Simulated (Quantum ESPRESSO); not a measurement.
# Magnetic state of LaCo2P2 from several starts

Wanted: the moments of LaCo2P2 and the energy of each order that was tried.

Program: Quantum ESPRESSO 7.5. Level of theory: PBE; plane waves with GBRV 1.5 PBE potentials, no spin-orbit coupling. Results are calculated unless marked as measured.

Experimental background.

“Co-existence of short- and long-range magnetic order in LaCo2P2” (2021, arxiv:2107.02560) quotes from earlier work for LaCo2P2, tetragonal ThCr2Si2-type (polycrystalline, earlier study): moment (ordered moment per Co, perpendicular to [001]) 0.44 ± 0.03 μB [Literature value from an earlier neutron study; in-plane direction not resolved by powder …].

## (1) The starting structure

The structure is tetragonal, space group I4/mmm (No. 139). Conventional cell: a = 3.800 Å, b = 3.800 Å, c = 11.014 Å, α = 90.00°, β = 90.00°, γ = 90.00°. La has 8 P at 3.15 Å and 8 Co at 3.35 Å nearest. Co has 4 P at 2.20 Å and 4 Co at 2.69 Å and 4 La at 3.35 Å nearest. Nearest to P lie 4 Co at 2.20 Å and 4 La at 3.15 Å. Farther neighbours are not listed.

The cell comes from Materials Project 2023-11-01, a database of computed structures, and need not be the stable phase.

## (2) Run 1 (ferro ++)

The signs are those of the starting moments on the seeded atoms, the atoms that are given a moment.

Input file pw.in:

```
&CONTROL
  calculation = 'scf'
  prefix = 'pwscf'
  outdir = './tmp'
  pseudo_dir = './pseudo'
  disk_io = 'nowf'
  tprnfor = .true.
  tstress = .true.
/
&SYSTEM
  ibrav = 0
  celldm(1) = 8
  nat = 5
  ntyp = 3
  ecutwfc = 40
  ecutrho = 280
  nbnd = 39
  occupations = 'smearing'
  smearing = 'fd'
  degauss = 0.00734986
  nspin = 2
  starting_magnetization(1) = 0
  starting_magnetization(2) = 0.1176
  starting_magnetization(3) = 0
/
&ELECTRONS
  conv_thr = 1d-08
  electron_maxstep = 150
  mixing_beta = 0.3
/
ATOMIC_SPECIES
La    138.9055 la_pbe_v1.uspp.F.UPF
Co     58.9332 co_pbe_v1.2.uspp.F.UPF
P      30.9738 p_pbe_v1.5.uspp.F.UPF
CELL_PARAMETERS alat
  -0.4488546757941    0.4488546757941    1.3008520395518
   0.4488546757941   -0.4488546757941    1.3008520395518
   0.4488546757941    0.4488546757941   -1.3008520395518
ATOMIC_POSITIONS crystal
La      0.0000000000    0.0000000000    0.0000000000
Co      0.7500000000    0.2500000000    0.5000000000
Co      0.2500000000    0.7500000000    0.5000000000
P       0.3503490900    0.3503490900    0.0000000000
P       0.6496509100    0.6496509100    0.0000000000
K_POINTS automatic
14 14 14 0 0 0
```

Run with:

```console
> OMP_NUM_THREADS=1 mpirun -n 4 pw.x -nk 4 -in pw.in > pw.out
```

Log:

```text
Program PWSCF v.7.5 starts

     Message from routine setup:
     using ibrav=0 with symmetry is DISCOURAGED, use correct ibrav instead

     K-points division:     npool     =       4
     Subspace diagonalization in iterative solution of the eigenvalue problem:

     G-vector sticks info
     --------------------
     sticks:   dense  smooth     PW     G-vecs:    dense   smooth      PW
     Sum        2353    1353    485                42319    18365    4009

     Using Slab Decomposition

     bravais-lattice index     =            0
     lattice parameter (alat)  =       8.0000  a.u.
     unit-cell volume          =     536.7467 (a.u.)^3
     number of atoms/cell      =            5
     number of atomic types    =            3
     number of electrons       =        55.00
     number of Kohn-Sham states=           39
     kinetic-energy cutoff     =      40.0000  Ry
     charge density cutoff     =     280.0000  Ry
     scf convergence threshold =      1.0E-08
     mixing beta               =       0.3000
     number of iterations used =            8  plain     mixing
     Exchange-correlation=  SLA  PW   PBX  PBC
                           (   1   4   3   4   0   0   0)

     celldm(1)=   8.000000  celldm(2)=   0.000000  celldm(3)=   0.000000
     celldm(4)=   0.000000  celldm(5)=   0.000000  celldm(6)=   0.000000

     crystal axes: (cart. coord. in units of alat)
               a(1) = (  -0.448855   0.448855   1.300852 )
               a(2) = (   0.448855  -0.448855   1.300852 )
               a(3) = (   0.448855   0.448855  -1.300852 )

     reciprocal axes: (cart. coord. in units 2 pi/alat)
               b(1) = ( -0.000000  1.113946  0.384363 )
               b(2) = (  1.113946 -0.000000  0.384363 )
               b(3) = (  1.113946  1.113946  0.000000 )

     PseudoPot. # 1 for La read from file:
     la_pbe_v1.uspp.F.UPF
     Pseudo is Ultrasoft + core correction, Zval = 11.0
     Generated by new atomic code, or converted to UPF format
     Using radial grid of  995 points,  8 beta functions with:
                l(1) =   0
                l(2) =   0
                l(3) =   1
                l(4) =   1
                l(5) =   2
                l(6) =   2
                l(7) =   3
                l(8) =   3
     Q(r) pseudized with  8 coefficients,  rinner =    1.700   1.700   1.700
                                                       1.700   1.700   1.700
                                                       1.700

     PseudoPot. # 2 for Co read from file:
     co_pbe_v1.2.uspp.F.UPF
     Pseudo is Ultrasoft + core correction, Zval = 17.0
     Generated by new atomic code, or converted to UPF format
     Using radial grid of  863 points,  6 beta functions with:
                l(1) =   0
                l(2) =   0
                l(3) =   1
                l(4) =   1
                l(5) =   2
                l(6) =   2
     Q(r) pseudized with  8 coefficients,  rinner =    1.200   1.200   1.200
                                                       1.200   1.200

     PseudoPot. # 3 for P  read from file:
     p_pbe_v1.5.uspp.F.UPF
     Pseudo is Ultrasoft + core correction, Zval =  5.0
     Generated by new atomic code, or converted to UPF format
     Using radial grid of  903 points,  6 beta functions with:
                l(1) =   0
                l(2) =   0
                l(3) =   1
                l(4) =   1
                l(5) =   2
                l(6) =   2
     Q(r) pseudized with  8 coefficients,  rinner =    1.300   1.300   1.300
                                                       1.300   1.300

     atomic species   valence    mass     pseudopotential
     La               11.00   138.90550     La( 1.00)
     Co               17.00    58.93320     Co( 1.00)
     P                 5.00    30.97380     P ( 1.00)

     Starting magnetic structure
     atomic species   magnetization
     La              0.000
     Co              0.118
     P               0.000

     16 Sym. Ops., with inversion, found

   Cartesian axes

     site n.     atom                  positions (alat units)
         1        La     tau(   1) = (   0.0000000   0.0000000   0.0000000  )
         2        Co     tau(   2) = (   0.0000000   0.4488547   0.6504260  )
         3        Co     tau(   3) = (   0.4488547   0.0000000   0.6504260  )
         4        P      tau(   4) = (  -0.0000000   0.0000000   0.9115047  )
         5        P      tau(   5) = (  -0.0000000  -0.0000000   1.6901994  )

     number of k points=   244  Fermi-Dirac smearing, width (Ry)=  0.0073

     Number of k-points >= 100: set verbosity='high' to print them.

     Dense  grid:    42319 G-vectors     FFT dimensions: (  64,  64,  64)

     Smooth grid:    18365 G-vectors     FFT dimensions: (  48,  48,  48)

     Check: negative core charge=   -0.000019
     Generating pointlists ...
     new r_m :   0.3072 (alat units)  2.4574 (a.u.) for type    1
     new r_m :   0.2142 (alat units)  1.7136 (a.u.) for type    2
     new r_m :   0.2142 (alat units)  1.7136 (a.u.) for type    3

     Initial potential from superposition of free atoms

     starting charge      52.9676, renormalised to      55.0000

     negative rho (up, down):  3.651E-02 3.652E-02
     Starting wfcs are   54 randomized atomic wfcs

     Self-consistent Calculation

     iteration #  1     ecut=    40.00 Ry     beta= 0.30
     Davidson diagonalization with overlap
     ethr =  1.00E-02,  avg # of iterations =  3.2

     negative rho (up, down):  1.281E-02 1.043E-02

     total energy              =    -718.67703767 Ry
     estimated scf accuracy    <      30.72721067 Ry

     total magnetization       =     1.94 Bohr mag/cell
     absolute magnetization    =     2.56 Bohr mag/cell

     iteration #  2     ecut=    40.00 Ry     beta= 0.30
     Davidson diagonalization with overlap
     ethr =  1.00E-02,  avg # of iterations =  4.5

     negative rho (up, down):  1.476E-02 1.258E-02

     total energy              =    -730.15569166 Ry
     estimated scf accuracy    <      41.18052934 Ry

     total magnetization       =     0.12 Bohr mag/cell
     absolute magnetization    =     0.20 Bohr mag/cell

     iteration #  3     ecut=    40.00 Ry     beta= 0.30
     Davidson diagonalization with overlap
     ethr =  1.00E-02,  avg # of iterations =  2.0

     negative rho (up, down):  1.763E-02 1.563E-02

     total energy              =    -730.10839940 Ry
     estimated scf accuracy    <       8.80046137 Ry

     total magnetization       =     0.44 Bohr mag/cell
     absolute magnetization    =     0.55 Bohr mag/cell

     [... further iterations left out ...]

     iteration # 18     ecut=    40.00 Ry     beta= 0.30
     Davidson diagonalization with overlap
     ethr =  3.72E-10,  avg # of iterations =  2.7

     negative rho (up, down):  2.312E-02 2.338E-02

     total energy              =    -730.94668694 Ry
     estimated scf accuracy    <       0.00000002 Ry

     total magnetization       =     1.01 Bohr mag/cell
     absolute magnetization    =     1.13 Bohr mag/cell

     iteration # 19     ecut=    40.00 Ry     beta= 0.30
     Davidson diagonalization with overlap
     ethr =  3.08E-11,  avg # of iterations =  5.1

     negative rho (up, down):  2.312E-02 2.338E-02

     total energy              =    -730.94668696 Ry
     estimated scf accuracy    <       0.00000001 Ry

     total magnetization       =     1.01 Bohr mag/cell
     absolute magnetization    =     1.13 Bohr mag/cell

     iteration # 20     ecut=    40.00 Ry     beta= 0.30
     Davidson diagonalization with overlap
     ethr =  2.13E-11,  avg # of iterations =  3.0

     negative rho (up, down):  2.312E-02 2.338E-02

     total energy              =    -730.94668696 Ry
     estimated scf accuracy    <       0.00000003 Ry

     total magnetization       =     1.01 Bohr mag/cell
     absolute magnetization    =     1.13 Bohr mag/cell

     iteration # 21     ecut=    40.00 Ry     beta= 0.30
     Davidson diagonalization with overlap
     ethr =  2.13E-11,  avg # of iterations =  2.8

     negative rho (up, down):  2.312E-02 2.338E-02

     Magnetic moment per site  (integrated on atomic sphere of radius R)
     atom   1 (R=0.307)  charge=  8.3873  magn=  0.0120
     atom   2 (R=0.214)  charge= 15.0458  magn=  0.4896
     atom   3 (R=0.214)  charge= 15.0458  magn=  0.4896
     atom   4 (R=0.214)  charge=  2.4876  magn=  0.0047
     atom   5 (R=0.214)  charge=  2.4876  magn=  0.0047

     End of self-consistent calculation

     Number of k-points >= 100: set verbosity='high' to print the bands.

     the Fermi energy is    14.4245 ev

!    total energy              =    -730.94668696 Ry
     estimated scf accuracy    <          4.6E-09 Ry
     smearing contrib. (-TS)   =      -0.00889750 Ry
     internal energy E=F+TS    =    -730.93778946 Ry

     The total energy is F=E-TS. E is the sum of the following terms:
     one-electron contribution =    -530.17465056 Ry
     hartree contribution      =     295.42888421 Ry
     xc contribution           =    -126.90992355 Ry
     ewald contribution        =    -369.28209956 Ry

     total magnetization       =     1.01 Bohr mag/cell
     absolute magnetization    =     1.13 Bohr mag/cell

     convergence has been achieved in  21 iterations

     negative rho (up, down):  2.312E-02 2.338E-02

     Forces acting on atoms (cartesian axes, Ry/au):

     atom    1 type  1   force =     0.00000000    0.00000000    0.00000000
     atom    2 type  2   force =    -0.00000000   -0.00000000    0.00000000
     atom    3 type  2   force =     0.00000000    0.00000000   -0.00000000
     atom    4 type  3   force =    -0.00000000   -0.00000000    0.02200058
     atom    5 type  3   force =    -0.00000000   -0.00000000   -0.02200058

     Total force =     0.031114     Total SCF correction =     0.000078

     Computing stress (Cartesian axis) and pressure

     negative rho (up, down):  2.312E-02 2.338E-02
          total   stress  (Ry/bohr**3)                   (kbar)     P=       18.54
   0.00009870  -0.00000000   0.00000000           14.52       -0.00        0.00
   0.00000000   0.00009870   0.00000000            0.00       14.52        0.00
   0.00000000   0.00000000   0.00018065            0.00        0.00       26.57

=------------------------------------------------------------------------------=
   JOB DONE.
=------------------------------------------------------------------------------=
```

Wall time 13 min (4 MPI ranks of Arm Neoverse V2, shared host); peak memory 1.2 GiB; 50 min of CPU time.

Spin moment in the atom's sphere by atom:

| atom | spin moment in the atom's sphere (μB) |
| --- | --- |
| La1 | 0.012 |
| Co2 | 0.490 |
| Co3 | 0.490 |
| P4 | 0.005 |
| P5 | 0.005 |

Numbers from this step:

* smearing term TS: 0.1211 eV
* pressure: 1.854 GPa
* magnetization: 1.013 μB
* absolute magnetization: 1.126 μB
* final state: ferromagnetic

Spin density in the ac plane of the conventional cell at fractional y = 0.000, with atoms of La and Co and P within 0.2 Å of it.

Ten even steps from '0' (0.0 e/Å³) to '9' (1.2 e/Å³), each cell a mean:
```
00000000000000
00000000000000
00000000000000
00000000000000
00000001000000
00000069300000
00000036100000
00000000000000
00000000000000
00000000000000
00000000000000
00000000000000
00000000000000
00000000000000
00000000000000
00000000000000
00000001000000
00000069300000
00000036100000
00000000000000
00000000000000
00000000000000
00000000000000
00000000000000
```
Columns run along a (3.8 Å), rows up along c (11.0 Å), edges of the conventional cell, whose origin can differ from the input's. Atoms in or near the plane, at fractional coordinates: La at (0.00, 0.00), Co at (0.50, 0.75), Co at (0.50, 0.25), P at (0.00, 0.35), P at (0.00, 0.65).

Valence density in the ac plane of the conventional cell at fractional y = 0.000, with atoms of La and Co and P within 0.2 Å of it. It is the smooth field of the valence electrons, not physical close to the nuclei.

Ten steps, logarithmic in the rise over the least value, from '0' (0 e/Å³) to '9' (36 e/Å³), each cell a mean:
```
23432222223343
33322222222333
22222222222222
22222222222222
22222456532222
22223699853222
22223689743222
22332334332332
32322222222323
22222222222222
22222222222222
22222222222222
22222222222222
22222222222222
22222222222222
32332222222323
22333456533332
22223699853222
22223689742222
22222334322222
22222222222222
32222222222223
44332222222344
03432222223431
```
Columns run along a (3.8 Å), rows up along c (11.0 Å), edges of the conventional cell, whose origin can differ from the input's. Atoms in or near the plane, at fractional coordinates: La at (0.00, 0.00), Co at (0.50, 0.75), Co at (0.50, 0.25), P at (0.00, 0.35), P at (0.00, 0.65).

(Continued in part 2 of 2.)

[Logs and program files are shortened in this print: banners, set-up blocks, solver, clock and traceback lines can be left out without a mark of their own.]

[Logs are printed without paths, hosts, clocks, repeated set-up lines and the standing remarks that a program may print on its own settings, such as how far it seeks lower states.]

[Hosts, paths, dates, database ids (printed as entryN), source tags and the programs' standing remarks are cut or masked in the printed files.]

[Where a cell is said to come from a database of computed structures, the database is the Materials Project.]
